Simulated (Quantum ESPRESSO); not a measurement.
# LaN: band edges, effective masses and transport, part 5 of 7

How do electrons and holes move in LaN? Find the band edges, their curvature and the transport coefficients against doping.

Quantum ESPRESSO 7.5; DFT LDA, scalar-relativistic, plane waves, GBRV ultrasoft pseudopotentials.

So far, gap on the ground-state mesh (eV): step 2 (a first look on a coarse mesh) 1.60; step 3 (relaxing the structure) 1.18. The relaxed cell has a = 4.359, c = 3.550 Å (conventional setting).

### Step 6. Bands along a path

Eigenvalues along a path through the zone show the dispersion between the points of the mesh.

A path through the symmetry points, for the eye.

bands.in

```
&control
  verbosity = 'high'
   calculation = 'bands'
   prefix = 'x'
   outdir = './tmp'
   pseudo_dir = './pseudo'
/
&system
  nbnd = 26
   ibrav = 0
   nat = 4
   ntyp = 2
   ecutwfc = 45.0
   ecutrho = 270.0
   occupations = 'fixed'
/
&electrons
  diago_full_acc = .true.
  diago_thr_init = 1.0d-9
   conv_thr = 1.0d-12
   mixing_beta = 0.7
   electron_maxstep = 100
/
ATOMIC_SPECIES
 La    138.9055  La.upf
 N      14.0070  N.upf
CELL_PARAMETERS angstrom
     4.359285143    0.000000000    0.000000000
     0.000000000    4.359285143    0.000000000
     0.000000000    0.000000000    3.550002378
ATOMIC_POSITIONS crystal
 La     0.500000000   0.000000000   0.284665399
 La     0.000000000   0.500000000   0.715334601
 N      0.500000000   0.500000000   0.000000000
 N      0.000000000   0.000000000   0.000000000
K_POINTS crystal
 75
   0.000000000  0.000000000  0.000000000 1
   0.000000000  0.062500000  0.000000000 1
   0.000000000  0.125000000  0.000000000 1
   0.000000000  0.187500000  0.000000000 1
   0.000000000  0.250000000  0.000000000 1
   0.000000000  0.312500000  0.000000000 1
   0.000000000  0.375000000  0.000000000 1
   0.000000000  0.437500000  0.000000000 1
      [... 67 more points cut here ...]
```

On the command line:

```
OMP_NUM_THREADS=1 mpirun -n 4 pw.x -nk 4 -in bands.in > bands.out
```

Log:

```text
[banner, memory and clock lines left out]
Program PWSCF v.7.5

     Atomic positions and unit cell read from directory:
     ./tmp/x.save/

     Message from routine setup:
     using ibrav=0 with symmetry is DISCOURAGED, use correct ibrav instead

     G-vector sticks info

     bravais-lattice index     =            0
     lattice parameter (alat)  =       8.2379  a.u.
     unit-cell volume          =     455.2561 (a.u.)^3
     number of atoms/cell      =            4
     number of atomic types    =            2
     number of electrons       =        32.00
     number of Kohn-Sham states=           26
     kinetic-energy cutoff     =      45.0000  Ry
     charge density cutoff     =     270.0000  Ry
     Exchange-correlation= SLA  PZ   NOGX NOGC
                           (   1   1   0   0   0   0   0)

     celldm(1)=   8.237855  celldm(2)=   0.000000  celldm(3)=   0.000000
     celldm(4)=   0.000000  celldm(5)=   0.000000  celldm(6)=   0.000000

     crystal axes: (cart. coord. in units of alat)
               a(1) = (   1.000000   0.000000   0.000000 )
               a(2) = (   0.000000   1.000000   0.000000 )
               a(3) = (   0.000000   0.000000   0.814354 )

     reciprocal axes: (cart. coord. in units 2 pi/alat)
               b(1) = (  1.000000  0.000000  0.000000 )
               b(2) = (  0.000000  1.000000  0.000000 )
               b(3) = (  0.000000  0.000000  1.227967 )

     PseudoPot. # 1 for La read from file:
     ./pseudo/La.upf
     Pseudo is Ultrasoft + core correction, Zval = 11.0
     Using radial grid of  995 points,  8 beta functions with:
                l(1) =   0
                l(2) =   0
                l(3) =   1
                l(4) =   1
                l(5) =   2
                l(6) =   2
                l(7) =   3
                l(8) =   3
     Q(r) pseudized with  8 coefficients,  rinner =    1.700   1.700   1.700
                                                       1.700   1.700   1.700
                                                       1.700

     PseudoPot. # 2 for N  read from file:
     ./pseudo/N.upf
     Pseudo is Ultrasoft + core correction, Zval =  5.0
     Using radial grid of  729 points,  4 beta functions with:
                l(1) =   0
                l(2) =   0
                l(3) =   1
                l(4) =   1
     Q(r) pseudized with  8 coefficients,  rinner =    0.900   0.900   0.900

     atomic species   valence    mass     pseudopotential
     La               11.00   138.90550     La( 1.00)
     N                 5.00    14.00700     N ( 1.00)

     16 Sym. Ops., with inversion, found ( 8 have fractional translation)

   Cartesian axes

     site n.     atom                  positions (alat units)
         1        La     tau(   1) = (   0.5000000   0.0000000   0.2318185  )
         2        La     tau(   2) = (   0.0000000   0.5000000   0.5825358  )
         3        N      tau(   3) = (   0.5000000   0.5000000   0.0000000  )
         4        N      tau(   4) = (   0.0000000   0.0000000   0.0000000  )

   Crystallographic axes

     site n.     atom                  positions (cryst. coord.)
         1        La     tau(   1) = (  0.5000000  0.0000000  0.2846654  )
         2        La     tau(   2) = (  0.0000000  0.5000000  0.7153346  )
         3        N      tau(   3) = (  0.5000000  0.5000000  0.0000000  )
         4        N      tau(   4) = (  0.0000000  0.0000000  0.0000000  )

     number of k points=    75
                       cart. coord. in units 2pi/alat
        k(    1) = (   0.0000000   0.0000000   0.0000000), wk =   0.0266667
        k(    2) = (   0.0000000   0.0625000   0.0000000), wk =   0.0266667
        k(    3) = (   0.0000000   0.1250000   0.0000000), wk =   0.0266667
        k(    4) = (   0.0000000   0.1875000   0.0000000), wk =   0.0266667
        k(    5) = (   0.0000000   0.2500000   0.0000000), wk =   0.0266667
        k(    6) = (   0.0000000   0.3125000   0.0000000), wk =   0.0266667
        [...]

                       cryst. coord.
        k(    1) = (   0.0000000   0.0000000   0.0000000), wk =   0.0266667
        k(    2) = (   0.0000000   0.0625000   0.0000000), wk =   0.0266667
        k(    3) = (   0.0000000   0.1250000   0.0000000), wk =   0.0266667
        k(    4) = (   0.0000000   0.1875000   0.0000000), wk =   0.0266667
        k(    5) = (   0.0000000   0.2500000   0.0000000), wk =   0.0266667
        k(    6) = (   0.0000000   0.3125000   0.0000000), wk =   0.0266667
        [...]

     Dense  grid:    34155 G-vectors     FFT dimensions: (  48,  48,  36)

     Smooth grid:    18601 G-vectors     FFT dimensions: (  36,  36,  30)

     Dynamical RAM for                 wfc:       0.92 MB

     Dynamical RAM for     wfc (w. buffer):       0.92 MB

     Dynamical RAM for           str. fact:       1.04 MB

     Dynamical RAM for           local pot:       0.00 MB

     Dynamical RAM for          nlocal pot:       2.83 MB

     Dynamical RAM for                qrad:       6.33 MB

     Dynamical RAM for          rho,v,vnew:       3.46 MB

     Dynamical RAM for           G-vectors:       2.10 MB

     Dynamical RAM for          h,s,v(r/c):       0.12 MB

     Dynamical RAM for          <psi|beta>:       0.03 MB

     Dynamical RAM for                 psi:       1.84 MB

     Dynamical RAM for                hpsi:       1.84 MB

     Dynamical RAM for                spsi:       1.84 MB

     Dynamical RAM for      wfcinit/wfcrot:       1.86 MB

     Dynamical RAM for           addusdens:      72.96 MB

     Check: negative core charge=   -0.000002

     The potential is recalculated from file :
     ./tmp/x.save/charge-density

     negative rho (up, down):  1.027E-01 0.000E+00
     Starting wfcs are   48 randomized atomic wfcs

     Band Structure Calculation
     Davidson diagonalization with overlap

     Computing kpt #:     1  of    19 on this pool

     Computing kpt #:     2  of    19 on this pool

     Computing kpt #:     3  of    19 on this pool

     Computing kpt #:     4  of    19 on this pool

     Computing kpt #:     5  of    19 on this pool

     Computing kpt #:     6  of    19 on this pool
     c_bands:  1 eigenvalues not converged

     Computing kpt #:     7  of    19 on this pool
     c_bands:  1 eigenvalues not converged

     Computing kpt #:     8  of    19 on this pool
     c_bands:  1 eigenvalues not converged

     Computing kpt #:     9  of    19 on this pool
     c_bands:  1 eigenvalues not converged

     Computing kpt #:    10  of    19 on this pool

     Computing kpt #:    11  of    19 on this pool

     Computing kpt #:    12  of    19 on this pool

     Computing kpt #:    13  of    19 on this pool

     Computing kpt #:    14  of    19 on this pool

     Computing kpt #:    15  of    19 on this pool

     Computing kpt #:    16  of    19 on this pool

     Computing kpt #:    17  of    19 on this pool

     Computing kpt #:    18  of    19 on this pool

     Computing kpt #:    19  of    19 on this pool

     ethr =  1.00E-09,  avg # of iterations = 71.8

     End of band structure calculation

          k = 0.0000 0.0000 0.0000 (  2303 PWs)   bands (ev):

   -18.1688 -17.5877  -2.5529  -2.5529  -2.0334  -0.9432  -0.9432  -0.7334
     1.0012   1.9224  10.1705  12.0534  12.0534  12.1285  13.0498  13.0498
    14.4836  15.5998  15.8353  16.3885  16.8034  16.8034  16.9837  17.1036
    17.1077  17.1077

          k = 0.0000 0.0625 0.0000 (  2305 PWs)   bands (ev):

   -18.1628 -17.5928  -2.5819  -2.5392  -2.0346  -1.0069  -0.9609  -0.7420
     1.0687   2.0045  10.1963  12.0305  12.0585  12.0818  13.0015  13.0110
    14.5584  15.6473  15.8658  16.3300  16.7937  16.8119  16.8471  17.0924
    17.1120  17.2687

          k = 0.0000 0.1250 0.0000 (  2317 PWs)   bands (ev):

   -18.1452 -17.6078  -2.6580  -2.4985  -2.0450  -1.1631  -1.0127  -0.7688
     1.2590   2.2188  10.2718  11.9404  11.9689  12.0736  12.8856  12.9289
    14.7482  15.7049  15.9343  16.2649  16.5553  16.8397  16.9299  17.0447
    17.1362  17.4355

          k = 0.0000 0.1875 0.0000 (  2317 PWs)   bands (ev):

   -18.1166 -17.6325  -2.7554  -2.4319  -2.0882  -1.3332  -1.0960  -0.8147
     1.5421   2.4985  10.3910  11.7220  11.8869  12.0975  12.7500  12.8472
    14.9910  15.6388  15.9512  16.3163  16.3962  16.8931  16.9602  17.0237
    17.1742  17.5526

     [... levels at further points cut ...]
          k = 0.5000 0.5000 0.6140 (  2328 PWs)   bands (ev):

   -17.7088 -17.7088  -2.7898  -2.7898  -2.4379  -2.4379  -2.1449  -2.1449
     3.6872   3.6872  11.6978  11.6978  12.0206  12.0206  12.0973  12.0973
    16.1624  16.1624  16.2831  16.2831  16.9883  16.9883  17.2041  17.2041
    17.6095  17.6095

     XML data file, pseudopotentials, collected wavefunctions
```

The job ended after 18 s (4 MPI ranks of Intel Xeon Platinum 8488C (Sapphire Rapids), shared host; peak memory 0.13 GiB).

Electronic bands along the path, in eV, zero at the Fermi or highest occupied level of the dense run; v1 is the highest filled band, c1 the lowest empty one:

| point | v4 | v3 | v2 | v1 | c1 | c2 | c3 | c4 |
| --- | --- | --- | --- | --- | --- | --- | --- | --- |
| Γ | -1.26 | -1.18 | -0.26 | -0.26 | 1.17 | 2.29 | 2.52 | 3.08 |
| halfway | -1.50 | -1.18 | -0.69 | -0.55 | 1.93 | 2.21 | 2.51 | 3.08 |
| X | -1.23 | -1.23 | -1.01 | -1.01 | 2.12 | 2.12 | 2.76 | 2.76 |
| halfway | -1.75 | -1.75 | -0.90 | -0.90 | 2.11 | 2.11 | 3.06 | 3.06 |
| M | -1.54 | -1.54 | -0.77 | -0.77 | 1.86 | 1.86 | 2.77 | 2.77 |
| halfway | -1.77 | -1.69 | -1.59 | -0.04 | 1.84 | 2.43 | 2.69 | 3.10 |
| Γ | -1.26 | -1.18 | -0.26 | -0.26 | 1.17 | 2.29 | 2.52 | 3.08 |
| halfway | -2.01 | -2.01 | -0.84 | -0.84 | 1.60 | 2.64 | 3.55 | 3.55 |
| Z | -2.44 | -2.44 | -1.58 | -1.58 | 2.35 | 3.02 | 3.54 | 3.94 |
| halfway | -2.74 | -2.18 | -1.40 | -0.79 | 2.98 | 3.52 | 3.55 | 3.59 |
| R | -2.15 | -2.15 | -1.33 | -1.33 | 3.42 | 3.42 | 3.77 | 3.77 |
| halfway | -1.39 | -1.39 | -1.19 | -1.19 | 3.20 | 3.20 | 3.38 | 3.38 |
| A | -1.29 | -1.29 | -1.21 | -1.21 | 2.85 | 2.85 | 2.97 | 2.97 |
| halfway | -1.90 | -1.67 | -1.27 | -0.71 | 3.05 | 3.42 | 3.54 | 3.60 |
| Z | -2.44 | -2.44 | -1.58 | -1.58 | 2.35 | 3.02 | 3.54 | 3.94 |
| jump to X | -1.23 | -1.23 | -1.01 | -1.01 | 2.12 | 2.12 | 2.76 | 2.76 |
| halfway | -2.02 | -2.02 | -1.46 | -1.46 | 2.87 | 2.87 | 3.46 | 3.46 |
| R | -2.15 | -2.15 | -1.33 | -1.33 | 3.42 | 3.42 | 3.77 | 3.77 |
| jump to M | -1.54 | -1.54 | -0.77 | -0.77 | 1.86 | 1.86 | 2.77 | 2.77 |
| halfway | -1.42 | -1.42 | -1.07 | -1.07 | 2.83 | 2.83 | 3.23 | 3.23 |
| A | -1.29 | -1.29 | -1.21 | -1.21 | 2.85 | 2.85 | 2.97 | 2.97 |

The path shows an indirect gap of 1.17 eV (valence top between M and Γ, conduction bottom at Γ). The least direct gap is 1.43 eV.

### Step 7. Locating the extrema

An extremum need not lie on a mesh point. Small steps around each candidate give slope and curvature, and a Newton step moves towards the true extremum.

Changes to bands.in since step 6:

```diff
@@ -36,11 +36,11 @@
 K_POINTS crystal
- 75
-   0.000000000  0.000000000  0.000000000 1
-   0.000000000  0.062500000  0.000000000 1
-   0.000000000  0.125000000  0.000000000 1
-   0.000000000  0.187500000  0.000000000 1
-   0.000000000  0.250000000  0.000000000 1
-   0.000000000  0.312500000  0.000000000 1
-   0.000000000  0.375000000  0.000000000 1
-   0.000000000  0.437500000  0.000000000 1
-      [... 67 more points cut here ...]
+ 38
+   0.357142857  0.357142857  0.000000000 1
+   0.392857143  0.357142857  0.000000000 1
+   0.357142857  0.392857143  0.000000000 1
+   0.357142857  0.357142857  0.029084080 1
+   0.382396671  0.382396671  0.000000000 1
+   0.382396671  0.331889044  0.000000000 1
+   0.382396671  0.357142857  0.020565550 1
+   0.382396671  0.357142857 -0.020565550 1
+      [... 30 more points cut here ...]
```

Log:

```text
[banner, memory and clock lines left out]
Program PWSCF v.7.5

     Atomic positions and unit cell read from directory:
     ./tmp/x.save/

     Message from routine setup:
     using ibrav=0 with symmetry is DISCOURAGED, use correct ibrav instead

     G-vector sticks info

     bravais-lattice index     =            0
     lattice parameter (alat)  =       8.2379  a.u.
     unit-cell volume          =     455.2561 (a.u.)^3
     number of atoms/cell      =            4
     number of atomic types    =            2
     number of electrons       =        32.00
     number of Kohn-Sham states=           26
     kinetic-energy cutoff     =      45.0000  Ry
     charge density cutoff     =     270.0000  Ry
     Exchange-correlation= SLA  PZ   NOGX NOGC
                           (   1   1   0   0   0   0   0)

     celldm(1)=   8.237855  celldm(2)=   0.000000  celldm(3)=   0.000000
     celldm(4)=   0.000000  celldm(5)=   0.000000  celldm(6)=   0.000000

     crystal axes: (cart. coord. in units of alat)
               a(1) = (   1.000000   0.000000   0.000000 )
               a(2) = (   0.000000   1.000000   0.000000 )
               a(3) = (   0.000000   0.000000   0.814354 )

     reciprocal axes: (cart. coord. in units 2 pi/alat)
               b(1) = (  1.000000  0.000000  0.000000 )
               b(2) = (  0.000000  1.000000  0.000000 )
               b(3) = (  0.000000  0.000000  1.227967 )

     PseudoPot. # 1 for La read from file:
     ./pseudo/La.upf
     Pseudo is Ultrasoft + core correction, Zval = 11.0
     Using radial grid of  995 points,  8 beta functions with:
                l(1) =   0
                l(2) =   0
                l(3) =   1
                l(4) =   1
                l(5) =   2
                l(6) =   2
                l(7) =   3
                l(8) =   3
     Q(r) pseudized with  8 coefficients,  rinner =    1.700   1.700   1.700
                                                       1.700   1.700   1.700
                                                       1.700

     PseudoPot. # 2 for N  read from file:
     ./pseudo/N.upf
     Pseudo is Ultrasoft + core correction, Zval =  5.0
     Using radial grid of  729 points,  4 beta functions with:
                l(1) =   0
                l(2) =   0
                l(3) =   1
                l(4) =   1
     Q(r) pseudized with  8 coefficients,  rinner =    0.900   0.900   0.900

     atomic species   valence    mass     pseudopotential
     La               11.00   138.90550     La( 1.00)
     N                 5.00    14.00700     N ( 1.00)

     16 Sym. Ops., with inversion, found ( 8 have fractional translation)

   Cartesian axes

     site n.     atom                  positions (alat units)
         1        La     tau(   1) = (   0.5000000   0.0000000   0.2318185  )
         2        La     tau(   2) = (   0.0000000   0.5000000   0.5825358  )
         3        N      tau(   3) = (   0.5000000   0.5000000   0.0000000  )
         4        N      tau(   4) = (   0.0000000   0.0000000   0.0000000  )

   Crystallographic axes

     site n.     atom                  positions (cryst. coord.)
         1        La     tau(   1) = (  0.5000000  0.0000000  0.2846654  )
         2        La     tau(   2) = (  0.0000000  0.5000000  0.7153346  )
         3        N      tau(   3) = (  0.5000000  0.5000000  0.0000000  )
         4        N      tau(   4) = (  0.0000000  0.0000000  0.0000000  )

     number of k points=    38
                       cart. coord. in units 2pi/alat
        k(    1) = (   0.3571429   0.3571429   0.0000000), wk =   0.0526316
        k(    2) = (   0.3928571   0.3571429   0.0000000), wk =   0.0526316
        k(    3) = (   0.3571429   0.3928571   0.0000000), wk =   0.0526316
        k(    4) = (   0.3571429   0.3571429   0.0357143), wk =   0.0526316
        k(    5) = (   0.3823967   0.3823967   0.0000000), wk =   0.0526316
        k(    6) = (   0.3823967   0.3318890   0.0000000), wk =   0.0526316
        [...]

                       cryst. coord.
        k(    1) = (   0.3571429   0.3571429   0.0000000), wk =   0.0526316
        k(    2) = (   0.3928571   0.3571429   0.0000000), wk =   0.0526316
        k(    3) = (   0.3571429   0.3928571   0.0000000), wk =   0.0526316
        k(    4) = (   0.3571429   0.3571429   0.0290841), wk =   0.0526316
        k(    5) = (   0.3823967   0.3823967   0.0000000), wk =   0.0526316
        k(    6) = (   0.3823967   0.3318890   0.0000000), wk =   0.0526316
        [...]

     Dense  grid:    34155 G-vectors     FFT dimensions: (  48,  48,  36)

     Smooth grid:    18601 G-vectors     FFT dimensions: (  36,  36,  30)

     Dynamical RAM for                 wfc:       0.92 MB

     Dynamical RAM for     wfc (w. buffer):       0.92 MB

     Dynamical RAM for           str. fact:       1.04 MB

     Dynamical RAM for           local pot:       0.00 MB

     Dynamical RAM for          nlocal pot:       2.83 MB

     Dynamical RAM for                qrad:       6.33 MB

     Dynamical RAM for          rho,v,vnew:       3.46 MB

     Dynamical RAM for           G-vectors:       2.10 MB

     Dynamical RAM for          h,s,v(r/c):       0.12 MB

     Dynamical RAM for          <psi|beta>:       0.03 MB

     Dynamical RAM for                 psi:       1.84 MB

     Dynamical RAM for                hpsi:       1.84 MB

     Dynamical RAM for                spsi:       1.84 MB

     Dynamical RAM for      wfcinit/wfcrot:       1.86 MB

     Dynamical RAM for           addusdens:      72.96 MB

     Check: negative core charge=   -0.000002

     The potential is recalculated from file :
     ./tmp/x.save/charge-density

     negative rho (up, down):  1.027E-01 0.000E+00
     Starting wfcs are   48 randomized atomic wfcs

     Band Structure Calculation
     Davidson diagonalization with overlap

     Computing kpt #:     1  of    10 on this pool

     Computing kpt #:     2  of    10 on this pool

     Computing kpt #:     3  of    10 on this pool

     Computing kpt #:     4  of    10 on this pool

     Computing kpt #:     5  of    10 on this pool

     Computing kpt #:     6  of    10 on this pool

     Computing kpt #:     7  of    10 on this pool

     Computing kpt #:     8  of    10 on this pool

     Computing kpt #:     9  of    10 on this pool

     Computing kpt #:    10  of    10 on this pool

     ethr =  1.00E-09,  avg # of iterations = 66.6

     End of band structure calculation

          k = 0.3571 0.3571 0.0000 (  2310 PWs)   bands (ev):

   -17.9048 -17.7940  -3.7962  -3.6058  -1.2908  -1.1707  -1.0696  -0.8102
     3.2884   3.5982  10.3605  10.5852  11.6111  11.6882  11.8305  12.9362
    15.0358  15.5949  16.3858  16.4495  16.7053  17.0150  17.1683  17.2231
    17.3352  17.3906

          k = 0.3929 0.3571 0.0000 (  2322 PWs)   bands (ev):

   -17.8897 -17.8053  -3.8357  -3.6913  -1.2598  -1.1124  -1.0656  -0.8106
     3.3926   3.6324  10.2816  10.4628  11.6271  11.6860  11.9787  12.8545
    15.0562  15.5398  16.3428  16.4041  16.7493  16.9689  17.1929  17.2686
    17.3349  17.3862

          k = 0.3571 0.3929 0.0000 (  2322 PWs)   bands (ev):

   -17.8897 -17.8053  -3.8357  -3.6913  -1.2598  -1.1124  -1.0656  -0.8106
     3.3926   3.6324  10.2816  10.4628  11.6271  11.6860  11.9787  12.8545
    15.0562  15.5398  16.3428  16.4041  16.7493  16.9689  17.1929  17.2686
    17.3349  17.3862

          k = 0.3571 0.3571 0.0357 (  2316 PWs)   bands (ev):

   -17.9035 -17.7931  -3.7907  -3.6021  -1.3272  -1.1500  -1.0793  -0.8161
     3.2882   3.5960  10.3711  10.5962  11.5628  11.7294  11.8311  12.9379
    15.0545  15.6020  16.3960  16.4579  16.7026  17.0106  17.1641  17.2271
    17.3320  17.3899

     [... levels at further points cut ...]
          k = 0.2143 0.1890 0.0253 (  2322 PWs)   bands (ev):

   -18.0564 -17.6788  -3.2015  -2.5356  -1.9978  -1.5352  -0.8953  -0.8877
     2.0879   2.9384  10.7046  11.5230  11.6427  11.7893  11.8430  13.3074
    15.2549  15.6762  15.8681  16.3003  16.5218  16.8802  17.1448  17.1863
    17.2916  17.5247

     XML data file, pseudopotentials, collected wavefunctions
```

It took 9.8 s on 4 MPI ranks; peak memory 0.13 GiB; 38 s of CPU time.

(Continued in part 6 of 7.)

[Launcher and loader lines and one remark on files are left out of these logs.]

[Logs are printed without paths, hosts, clocks, repeated set-up lines and the standing remarks that a program may print on its own settings, such as how far it seeks lower states.]

[Hosts, paths, dates, database ids (printed as entryN), source tags and the programs' standing remarks are cut or masked in the printed files.]
